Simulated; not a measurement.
# SiC (Moissanite): what the settings do to the optical spectrum

Aim: to see which settings the spectrum of SiC (Moissanite) depends on, and what each costs.

Method: DFT, PBE, plane-wave PAW, default files, scalar-relativistic, independent-particle optical response without local fields.

In doubt: masses and optical values from hybrid runs of this build are listed as unsure, which bears on optical spectra.

## 1. Starting point

Symmetry: P6_3mc, No. 186, hexagonal system. Conventional cell: a = 3.076 Å, b = 3.076 Å, c = 5.048 Å, α = 90.00°, β = 90.00°, γ = 120.00°. Si has 4 C at 1.87 to 1.94 Å nearest. C has 4 Si at 1.87 to 1.94 Å nearest. Farther neighbours are not listed.

## 2. Spectrum

With the density converged, the vertical transitions are summed over the zone.

input.yaml

```yaml
crystal:
  lattice:
    - [3.076, 0.0, 0.0]
    - [-1.538, 2.663894142, 0.0]
    - [0.0, 0.0, 5.048]
  atoms:
    - { symbol: Si, position: [0.6666666667, 0.3333333333, 0.5] }
    - { symbol: Si, position: [0.3333333333, 0.6666666667, 0.0] }
    - { symbol: C, position: [0.6666666667, 0.3333333333, 0.885] }
    - { symbol: C, position: [0.3333333333, 0.6666666667, 0.385] }
kpoints:
  mp_grid: { grid: [8, 8, 5] }
scf:
  occupations: { method: fixed }
hamiltonian:
  xc: pbe
  pseudopotentials: { kind: paw }
output:
  optics:
    e_range: [0, 20]
    de: 0.05
    sigma: 0.1
    nscf_kmesh: { grid: [12, 12, 6] }
    bands: { spectra_wanted_up_to: 20 }
```

Command:

```sh
dft run input.yaml --threads 4 --pin off --max-ram 8192MiB --backend cpu --events-out ev --progress --plain --runs-dir out
```

Numbers of over 12 decimals in the logs are rounded to 6 here.

The log of the run:

```text
[...]
Crystal: 4 atoms, lattice volume = 41.364 Å³
Basis set: ecut = 420 eV, 785 PW (Γ)
Bands: 12, of which v1, the nominal top of the filled ones, is band 8 counted from 1 (7 counted from 0)
[...]
Space group: P63mc (ITA 186), of the structure as read, at distance tolerance 3.5e-5 Å
k-points: 30 of 320 (time reversal used)
[...]
preconditioner: auto → none  [insulator: Δε(μ)=2.555 eV  Ē_g=11.913 eV  n_scr=2 (ndim 8)  ℏωp=23.1 eV  f_vac=0.000  ε∞_Penn≈4.8]
[...]
SCF 1 converged in 7 iterations: F = -1774.264962 eV  dr2 = 3.60e-12
[...]
SCF converged after 7 iterations
Free energy (F): -1774.264962 eV
[...]
Fermi energy:    9.784197 eV
[...]
(head of the table of spectra)
# eps_inf(xx yy zz) = 7.107004 7.107004 7.666307
# eps_inf_bands = all
# eps_inf_summed_bands(xx yy zz) = 7.079629 7.079629 7.639132
# eps_inf_completed(xx yy zz) = 7.107004 7.107004 7.666307
# k_sum = mesh_cells
# eps2_relative_error = 0.0005
# eps_inf_relative_error = 0.0037
# f_sum_n_eff(xx yy zz) = 13.545639 13.545639 13.464410 of n_electrons = 16.000000
# f_sum_n_eff_momentum_only(xx yy zz) = 15.789522 15.789522 15.806594
# n_bands = 31
# n_bands_set_by = photon_energy
# valid_up_to_ev = 27.462292
# evaluated_top_ev = 46.450000
# all_electron_strengths = true
# band_completion = completed
# lanczos_steps = 8
# wanted_up_to_ev = 20.000000
# change_inside_cells = 0.0010 (estimated)
```

Run time: 21 s. Hardware: 4 threads of Arm Neoverse V1, shared host; peak memory 0.68 GiB.

This step gave:

| Quantity | Value |
| --- | --- |
| electronic dielectric constant ε∞, mean over x, y and z (by symmetry where fewer were run) | 7.293 |
| absorption onset, first axis (α over 10⁴ cm⁻¹, or the direct gap if that lies higher) | 4.678 eV |
| main peak of Im epsilon, first axis | 6.505 eV |
| least direct gap on the mesh | 4.079 eV |
| bands summed | 31 |
| spectra valid up to | 27.46 eV |
| program's estimate of the k-sum error in Im epsilon | 0.05 % |
| electrons in the f-sum | 13.55 |

The Im ε has structure finer than the step of the table below, so its rows give means over 0.5 eV, whole bins alone (the curve runs from 0 to 20 eV). Peaks (eV: height): E ∥ x or y 6.50: 21.8; E ∥ z 6.50: 22.0, 7.35: 19.3.

The Im ε by photon energy; means over each step:

```tsv
photon energy (eV)	E ∥ x or y	E ∥ z
4.0	5.5e-5	2.4e-5
4.5	0.0562	0.272
5.0	1.51	7.48
5.5	4.39	11.1
6.0	14.4	16.2
6.5	21.4	20.1
7.0	18.0	14.4
7.5	12.4	17.1
8.0	12.9	11.8
8.5	11.8	9.54
9.0	10.0	8.94
9.5	7.89	6.17
10.0	6.04	5.04
10.5	4.73	4.34
11.0	3.84	3.66
11.5	3.38	3.16
12.0	2.90	2.72
12.5	2.42	2.34
13.0	2.05	1.94
13.5	1.72	1.62
14.0	1.42	1.32
14.5	1.22	1.10
15.0	1.06	0.914
15.5	0.904	0.796
16.0	0.776	0.694
16.5	0.655	0.626
17.0	0.560	0.580
17.5	0.488	0.518
18.0	0.425	0.445
18.5	0.385	0.379
19.0	0.336	0.336
19.5	0.268	0.326
```

## 3. Base functional on a coarse mesh, 8×8×5

A hybrid is affordable only on a coarse mesh and without interpolation, so the base functional is run as a yardstick in that way too.

input.yaml, the sections that differ from step 2:

```yaml
kpoints:
  mp_grid: { grid: [6, 6, 3] }
scf:
  occupations: { method: fixed }
  n_extra_bands: 16
output:
  optics:
    e_range: [0, 15]
    de: 0.05
    sigma: 0.2
    nscf_kmesh: { grid: [8, 8, 5] }
    kdotp_interpolation: "off"
    bands: scf
# crystal, hamiltonian: as in step 2
```

The log of the run:

```text
[...]
Crystal: 4 atoms, lattice volume = 41.364 Å³
Basis set: ecut = 420 eV, 785 PW (Γ)
Bands: 24, of which v1, the nominal top of the filled ones, is band 8 counted from 1 (7 counted from 0)
[...]
k-points: 14 of 108 (time reversal used)
[...]
SCF 1 converged in 7 iterations: F = -1774.249047 eV  dr2 = 2.90e-12
[...]
SCF converged after 7 iterations
Free energy (F): -1774.249047 eV
[...]
Fermi energy:    9.789399 eV
[...]
(head of the table of spectra)
# eps_inf(xx yy zz) = 7.158783 7.158783 7.645559
# eps_inf_bands = summed_by_request
# eps_inf_summed_bands(xx yy zz) = 7.158783 7.158783 7.645559
# k_sum = mesh_points (output.optics.kdotp_interpolation: off)
# eps_inf_relative_error = 0.0206
# f_sum_n_eff(xx yy zz) = 13.009077 13.009077 12.898864 of n_electrons = 16.000000
# f_sum_n_eff_momentum_only(xx yy zz) = 15.416412 15.416412 15.404767
# n_bands = 24
# valid_up_to_ev = 18.432911
# evaluated_top_ev = 37.050000
# all_electron_strengths = true
```

It took 1.6 s on 4 threads; peak memory 0.29 GiB; 5.1 s of CPU time.

This step gave:

* electronic dielectric constant ε∞, mean over x, y and z (by symmetry where fewer were run): 7.321
* least direct gap on the mesh: 4.076 eV
* bands summed: 24
* spectra valid up to: 18.43 eV
* electrons in the f-sum: 13.01

The sum runs over mesh points 0.29 Å⁻¹ apart with no interpolation, so peaks are partly noise of the mesh and static values carry its error.

The runs together, line E ∥ x or y. Im ε, E ∥ x or y against photon energy; read off at these points:

```tsv
photon energy (eV)	base run	base functional on a coarse mesh, 8×8×5
4.00	0	0
4.50	0.0113	0.110
5.00	1.45	1.40
5.50	4.20	4.45
6.00	14.8	17.3
6.25	20.7	30.2
6.50	21.8	22.3
7.00	19.2	15.2
7.50	12.2	10.3
8.00	13.3	14.7
8.50	11.7	10.1
9.00	9.97	11.7
9.50	7.81	9.73
10.00	6.00	10.1
10.50	4.70	3.15
11.00	3.83	2.79
11.50	3.39	3.18
12.00	2.90	1.90
12.50	2.41	1.83
13.00	2.04	2.46
13.50	1.72	1.56
14.00	1.42	1.68
14.50	1.22	1.34
15.00	1.07	1.12
15.50	0.903	-
16.00	0.776	-
16.50	0.654	-
17.00	0.560	-
17.50	0.486	-
18.00	0.424	-
18.50	0.388	-
19.00	0.338	-
19.50	0.266	-
20.00	0.232	-
```

ε∞ goes from 7.29 to 7.32 and the least direct gap stays at 4.08 eV, in 7.9 % of the base run's time. The lines are 0.2 eV wide here and 0.1 eV there, which moves peaks by itself. This run lacks the estimate for the higher bands; the summed bands alone gave 7.27 in the other.

## 4. Hybrid HSE06

A hybrid functional mixes in exact exchange, which opens the gap towards quasiparticle values at a higher cost.

This step: DFT, HSE06, plane-wave PAW, default files, scalar-relativistic, independent-particle optical response without local fields.

Changes to input.yaml since step 3:

```diff
@@ -16,3 +16,3 @@
 hamiltonian:
-  xc: pbe
+  xc: hse06
   pseudopotentials: { kind: paw }
@@ -23,4 +23,3 @@
     sigma: 0.2
-    nscf_kmesh: { grid: [8, 8, 5] }
-    kdotp_interpolation: "off"
+    nscf_kmesh: { grid: [9, 9, 5] }
     bands: scf
```

The log of the run:

```text
[...]
Crystal: 4 atoms, lattice volume = 41.364 Å³
Basis set: ecut = 420 eV, 785 PW (Γ)
Bands: 24, of which v1, the nominal top of the filled ones, is band 8 counted from 1 (7 counted from 0)
[...]
k-points: 14 of 108 (time reversal used)
[...]
SCF 3 converged in 6 iterations: F = -1775.524007 eV  dr2 = 2.10e-12
[...]
SCF 4 converged in 2 iterations: F = -1775.524007 eV  dr2 = 2.46e-12
[...]
Free energy (F): -1775.524007 eV
[...]
Fermi energy:    9.225879 eV
[...]
(head of the table of spectra)
# eps_inf(xx yy zz) = 5.877296 5.877296 6.278905
# eps_inf_bands = summed_by_request
# eps_inf_summed_bands(xx yy zz) = 5.877296 5.877296 6.278905
# k_sum = mesh_points (a hybrid's exchange is known at the k-points alone)
# f_sum_n_eff(xx yy zz) = 14.667884 14.667884 14.591626 of n_electrons = 16.000000
# f_sum_n_eff_momentum_only(xx yy zz) = 13.557616 13.557616 13.589217
# n_bands = 24
# valid_up_to_ev = 14.608371
# loss_band_truncation_warned_of = loss_summed_bands_zz
# evaluated_top_ev = 40.600000
# all_electron_strengths = true
```

Elapsed: 6.6 min, on 4 threads; peak memory 0.79 GiB; 25 min of CPU time.

This step gave:

- electronic dielectric constant ε∞, mean over x, y and z (by symmetry where fewer were run): 6.011
- least direct gap on the mesh: 5.218 eV
- spectra valid up to: 14.61 eV
- electrons in the f-sum: 14.67

The sum runs over mesh points 0.26 Å⁻¹ apart with no interpolation, so peaks are partly noise of the mesh and static values carry its error.

The runs together, line E ∥ x or y. Im ε, E ∥ x or y against photon energy; read off at these points:

```tsv
photon energy (eV)	yardstick	hybrid HSE06
4.00	0	0
4.50	0.110	0
5.00	1.40	0
5.50	4.45	0.0220
6.00	17.3	0.326
6.25	30.2	1.73
6.50	22.3	3.82
7.00	15.2	8.41
7.50	10.3	21.9
8.00	14.7	13.2
8.50	10.1	8.45
9.00	11.7	12.3
9.50	9.73	13.0
9.60	11.0	13.7
9.85	11.7	9.49
10.00	10.1	8.79
10.50	3.15	8.62
11.00	2.79	11.2
11.50	3.18	5.13
12.00	1.90	3.22
12.50	1.83	2.21
13.00	2.46	3.16
13.50	1.56	2.70
14.00	1.68	2.97
14.50	1.34	2.54
15.00	1.12	-
```

Against “base functional on a coarse mesh, 8×8×5”: ε∞ goes from 7.32 to 6.01 and the least direct gap goes from 4.08 to 5.22 eV, at 243 times that run's time.

## 5. Functional r2SCAN

r2SCAN is a meta-GGA; through the kinetic-energy density it tends to open gaps somewhat over a GGA.

This step: DFT, r2SCAN, plane-wave PAW, default files, scalar-relativistic, independent-particle optical response without local fields.

Changes to input.yaml since step 4:

```diff
@@ -11,8 +11,7 @@
 kpoints:
-  mp_grid: { grid: [6, 6, 3] }
+  mp_grid: { grid: [8, 8, 5] }
 scf:
   occupations: { method: fixed }
-  n_extra_bands: 16
 hamiltonian:
-  xc: hse06
+  xc: r2scan
   pseudopotentials: { kind: paw }
@@ -20,6 +19,6 @@
   optics:
-    e_range: [0, 15]
+    e_range: [0, 20]
     de: 0.05
-    sigma: 0.2
-    nscf_kmesh: { grid: [9, 9, 5] }
-    bands: scf
+    sigma: 0.1
+    nscf_kmesh: { grid: [12, 12, 6] }
+    bands: { spectra_wanted_up_to: 20 }
```

The log of the run:

```text
[...]
Crystal: 4 atoms, lattice volume = 41.364 Å³
Basis set: ecut = 500 eV, 1099 PW (Γ), exchange–correlation on 96×96×160 points (64 copies of the dense FFT grid, shifted against one another)
Bands: 12, of which v1, the nominal top of the filled ones, is band 8 counted from 1 (7 counted from 0)
[...]
k-points: 30 of 320 (time reversal used)
[...]
SCF 1 converged in 9 iterations: F = -1782.613777 eV  dr2 = 1.41e-13
[...]
SCF converged after 9 iterations
Free energy (F): -1782.613777 eV
[...]
Fermi energy:    9.685155 eV
[...]
(head of the table of spectra)
# eps_inf(xx yy zz) = 6.456919 6.456919 6.950771
# eps_inf_bands = all
# eps_inf_summed_bands(xx yy zz) = 6.431326 6.431326 6.925366
# eps_inf_completed(xx yy zz) = 6.456919 6.456919 6.950771
# k_sum = mesh_cells
# eps2_relative_error = 0.0005
# eps_inf_relative_error = 0.0038
# f_sum_n_eff(xx yy zz) = 14.300145 14.300145 14.216237 of n_electrons = 16.000000
# f_sum_n_eff_momentum_only(xx yy zz) = 15.023396 15.023396 15.037025
# n_bands = 31
# n_bands_set_by = photon_energy
# valid_up_to_ev = 28.784862
# evaluated_top_ev = 48.950000
# all_electron_strengths = true
# band_completion = completed
# lanczos_steps = 7
# wanted_up_to_ev = 20.000000
# change_inside_cells = 0.0006 (estimated)
```

The job ended after 28 s (4 threads; peak memory 0.81 GiB; 1.8 min of CPU time).

Numbers from this step:

* electronic dielectric constant ε∞, mean over x, y and z (by symmetry where fewer were run): 6.622
* absorption onset, first axis (α over 10⁴ cm⁻¹, or the direct gap if that lies higher): 5.175 eV
* main peak of Im epsilon, first axis: 7.029 eV
* least direct gap on the mesh: 4.582 eV
* bands summed: 31
* spectra valid up to: 28.78 eV
* electrons in the f-sum: 14.30

The runs together, line E ∥ x or y. Table of Im ε, E ∥ x or y by photon energy; read off at these points:

```tsv
photon energy (eV)	base run	functional r2SCAN
4.0	0	0
4.5	0.0113	0
5.0	1.45	0.0102
5.5	4.20	1.34
6.0	14.8	3.70
6.5	21.8	12.5
7.0	19.2	19.9
7.5	12.2	17.7
8.0	13.3	11.0
8.5	11.7	11.9
9.0	9.97	12.2
9.5	7.81	9.95
10.0	6.00	8.35
10.5	4.70	6.42
11.0	3.83	5.04
11.5	3.39	3.99
12.0	2.90	3.43
12.5	2.41	3.12
13.0	2.04	2.52
13.5	1.72	2.24
14.0	1.42	1.86
14.5	1.22	1.56
15.0	1.07	1.33
15.5	0.903	1.16
16.0	0.776	0.972
16.5	0.654	0.864
17.0	0.560	0.736
17.5	0.486	0.636
18.0	0.424	0.538
18.5	0.388	0.473
19.0	0.338	0.414
19.5	0.266	0.371
20.0	0.232	0.338
```

ε∞ goes from 7.29 to 6.62, the least direct gap goes from 4.08 to 4.58 eV, the onset goes from 4.68 to 5.17 eV and the main peak goes from 6.50 to 7.03 eV, at 1.3 times the base run's time.

## 6. Functional LDA

The cell stays as it is, so only the potential changes with the functional.

This step: DFT, LDA, plane-wave PAW, default files, scalar-relativistic, independent-particle optical response without local fields.

Changes to input.yaml since step 5:

```diff
@@ -15,3 +15,3 @@
 hamiltonian:
-  xc: r2scan
+  xc: lda
   pseudopotentials: { kind: paw }
```

The log of the run:

```text
[...]
Crystal: 4 atoms, lattice volume = 41.364 Å³
Basis set: ecut = 420 eV, 785 PW (Γ)
Bands: 12, of which v1, the nominal top of the filled ones, is band 8 counted from 1 (7 counted from 0)
[...]
k-points: 30 of 320 (time reversal used)
[...]
SCF 1 converged in 8 iterations: F = -1704.345613 eV  dr2 = 1.16e-13
[...]
SCF converged after 8 iterations
Free energy (F): -1704.345613 eV
[...]
Fermi energy:    9.543221 eV
[...]
(head of the table of spectra)
# eps_inf(xx yy zz) = 7.226355 7.226355 7.773532
# eps_inf_bands = all
# eps_inf_summed_bands(xx yy zz) = 7.198271 7.198271 7.745601
# eps_inf_completed(xx yy zz) = 7.226355 7.226355 7.773532
# k_sum = mesh_cells
# eps2_relative_error = 0.0005
# eps_inf_relative_error = 0.0037
# f_sum_n_eff(xx yy zz) = 13.484896 13.484896 13.402150 of n_electrons = 16.000000
# f_sum_n_eff_momentum_only(xx yy zz) = 15.812834 15.812834 15.828018
# n_bands = 31
# n_bands_set_by = photon_energy
# valid_up_to_ev = 27.462201
# evaluated_top_ev = 46.100000
# all_electron_strengths = true
# band_completion = completed
# lanczos_steps = 8
# wanted_up_to_ev = 20.000000
# change_inside_cells = 0.0010 (estimated)
```

It took 21 s on 4 threads; peak memory 0.69 GiB.

This step gave:

- electronic dielectric constant ε∞, mean over x, y and z (by symmetry where fewer were run): 7.409
- absorption onset, first axis (α over 10⁴ cm⁻¹, or the direct gap if that lies higher): 4.605 eV
- main peak of Im epsilon, first axis: 6.445 eV
- least direct gap on the mesh: 3.984 eV
- spectra valid up to: 27.46 eV
- electrons in the f-sum: 13.48

The runs together, line E ∥ x or y. Table of Im ε, E ∥ x or y by photon energy; read off at these points:

```tsv
photon energy (eV)	base run	functional LDA
4.0	0	2.3e-5
4.5	0.0113	0.0306
5.0	1.45	1.72
5.5	4.20	4.79
6.0	14.8	16.4
6.5	21.8	22.1
7.0	19.2	17.6
7.5	12.2	12.5
8.0	13.3	13.5
8.5	11.7	11.1
9.0	9.97	9.89
9.5	7.81	7.44
10.0	6.00	5.75
10.5	4.70	4.49
11.0	3.83	3.73
11.5	3.39	3.26
12.0	2.90	2.81
12.5	2.41	2.37
13.0	2.04	1.98
13.5	1.72	1.66
14.0	1.42	1.38
14.5	1.22	1.18
15.0	1.07	1.03
15.5	0.903	0.883
16.0	0.776	0.762
16.5	0.654	0.632
17.0	0.560	0.553
17.5	0.486	0.480
18.0	0.424	0.409
18.5	0.388	0.386
19.0	0.338	0.319
19.5	0.266	0.256
20.0	0.232	0.227
```

ε∞ goes from 7.29 to 7.41, the least direct gap goes from 4.08 to 3.98 eV, the onset goes from 4.68 to 4.61 eV and the main peak goes from 6.50 to 6.44 eV, at about the same cost.

## 7. Functional PBEsol

Another local or semilocal functional on the same cell shows how much of the result is the choice of functional.

This step: DFT, PBEsol, plane-wave PAW, default files, scalar-relativistic, independent-particle optical response without local fields.

Changes to input.yaml since step 6:

```diff
@@ -15,3 +15,3 @@
 hamiltonian:
-  xc: lda
+  xc: pbesol
   pseudopotentials: { kind: paw }
```

The log of the run:

```text
[...]
Crystal: 4 atoms, lattice volume = 41.364 Å³
Basis set: ecut = 420 eV, 785 PW (Γ)
Bands: 12, of which v1, the nominal top of the filled ones, is band 8 counted from 1 (7 counted from 0)
[...]
k-points: 30 of 320 (time reversal used)
[...]
SCF 1 converged in 8 iterations: F = -1737.367349 eV  dr2 = 1.77e-13
[...]
SCF converged after 8 iterations
Free energy (F): -1737.367349 eV
[...]
Fermi energy:    9.719217 eV
[...]
(head of the table of spectra)
# eps_inf(xx yy zz) = 7.272636 7.272636 7.847071
# eps_inf_bands = all
# eps_inf_summed_bands(xx yy zz) = 7.245275 7.245275 7.819922
# eps_inf_completed(xx yy zz) = 7.272636 7.272636 7.847071
# k_sum = mesh_cells
# eps2_relative_error = 0.0005
# eps_inf_relative_error = 0.0037
# f_sum_n_eff(xx yy zz) = 13.543062 13.543062 13.463342 of n_electrons = 16.000000
# f_sum_n_eff_momentum_only(xx yy zz) = 15.809402 15.809402 15.826823
# n_bands = 31
# n_bands_set_by = photon_energy
# valid_up_to_ev = 27.401646
# evaluated_top_ev = 46.350000
# all_electron_strengths = true
# band_completion = completed
# lanczos_steps = 8
# wanted_up_to_ev = 20.000000
# change_inside_cells = 0.0010 (estimated)
```

Run time: 21 s. Hardware: 4 threads; peak memory 0.68 GiB.

Read-outs, printed or worked out from the files:

| Quantity | Value |
| --- | --- |
| electronic dielectric constant ε∞, mean over x, y and z (by symmetry where fewer were run) | 7.464 |
| absorption onset, first axis (α over 10⁴ cm⁻¹, or the direct gap if that lies higher) | 4.581 eV |
| main peak of Im epsilon, first axis | 6.422 eV |
| least direct gap on the mesh | 3.963 eV |
| spectra valid up to | 27.40 eV |
| electrons in the f-sum | 13.54 |

The runs together, line E ∥ x or y. Table of Im ε, E ∥ x or y by photon energy; read off at these points:

```tsv
photon energy (eV)	base run	functional PBEsol
4.00	0	3.3e-5
4.50	0.0113	0.0410
5.00	1.45	1.96
5.50	4.20	5.08
6.00	14.8	16.5
6.40	21.6	22.1
6.50	21.8	21.8
7.00	19.2	17.8
7.50	12.2	12.6
8.00	13.3	13.3
8.50	11.7	11.2
9.00	9.97	9.90
9.50	7.81	7.54
10.00	6.00	5.79
10.50	4.70	4.54
11.00	3.83	3.76
11.50	3.39	3.30
12.00	2.90	2.81
12.50	2.41	2.36
13.00	2.04	1.99
13.50	1.72	1.67
14.00	1.42	1.38
14.50	1.22	1.19
15.00	1.07	1.04
15.50	0.903	0.885
16.00	0.776	0.760
16.50	0.654	0.635
17.00	0.560	0.553
17.50	0.486	0.478
18.00	0.424	0.411
18.50	0.388	0.383
19.00	0.338	0.325
19.50	0.266	0.257
20.00	0.232	0.227
```

ε∞ goes from 7.29 to 7.46, the least direct gap goes from 4.08 to 3.96 eV, the onset goes from 4.68 to 4.58 eV and the main peak goes from 6.50 to 6.42 eV, at about the same cost.

## 8. Cost and result

Times are for 4 threads of Arm Neoverse V1, shared host. The runs compared:

```tsv
no.	run	electronic dielectric constant ε∞, mean over x, y and z (by symmetry where fewer were run)	least direct gap on the mesh (eV)	time	memory (GiB)
1	spectrum	7.293	4.079	21 s	0.68
2	base functional on a coarse mesh, 8×8×5 (k not converged)	7.321	4.076	1.6 s	0.29
3	hybrid HSE06 (k not converged)	6.011	5.218	6.6 min	0.79
4	functional r2SCAN	6.622	4.582	28 s	0.81
5	functional LDA	7.409	3.984	21 s	0.69
6	functional PBEsol	7.464	3.963	21 s	0.68
```

## 9. Outcome

```yaml
electronic_dielectric_constant_eps_infinity_mean_over_x_y_and_z_by_symmetry_where_fewer_were_run_independent_particles: 7.29
absorption_onset_first_axis_alpha_over_1e4_cm_minus1_or_the_direct_gap_if_that_lies_higher: 4.68 eV
main_peak_of_im_epsilon_first_axis: 6.50 eV
```

In words: ε∞ moves most in “hybrid HSE06, against base functional on a coarse mesh, 8×8×5” (-18 %), “functional r2SCAN” (-9 %) and “functional PBEsol” (+2 %). The absorption coefficient passes 10⁴ cm⁻¹ only at 4.68 eV, 0.60 eV above the least direct gap: the lowest transitions are weak or forbidden for this polarisation, or few states take part. Across the runs of step 8 the electronic dielectric constant ε∞, mean over x, y and z (by symmetry where fewer were run) runs from 6.01 (hybrid HSE06 (k not converged)) to 7.46 (functional PBEsol), while the wall time spans a factor of 243. Excitons and phonon-assisted transitions are missing, and so are local fields; PBE gaps are as a rule too small, which pulls the onset down and ε∞ up. In the base run ε includes the program's bounded estimate of what the bands above those summed add.

[Logs are printed without paths, hosts, clocks, repeated set-up lines and the standing remarks that a program may print on its own settings, such as how far it seeks lower states.]

[Hosts, paths, dates, database ids (printed as entryN), source tags and the programs' standing remarks are cut or masked in the printed files.]
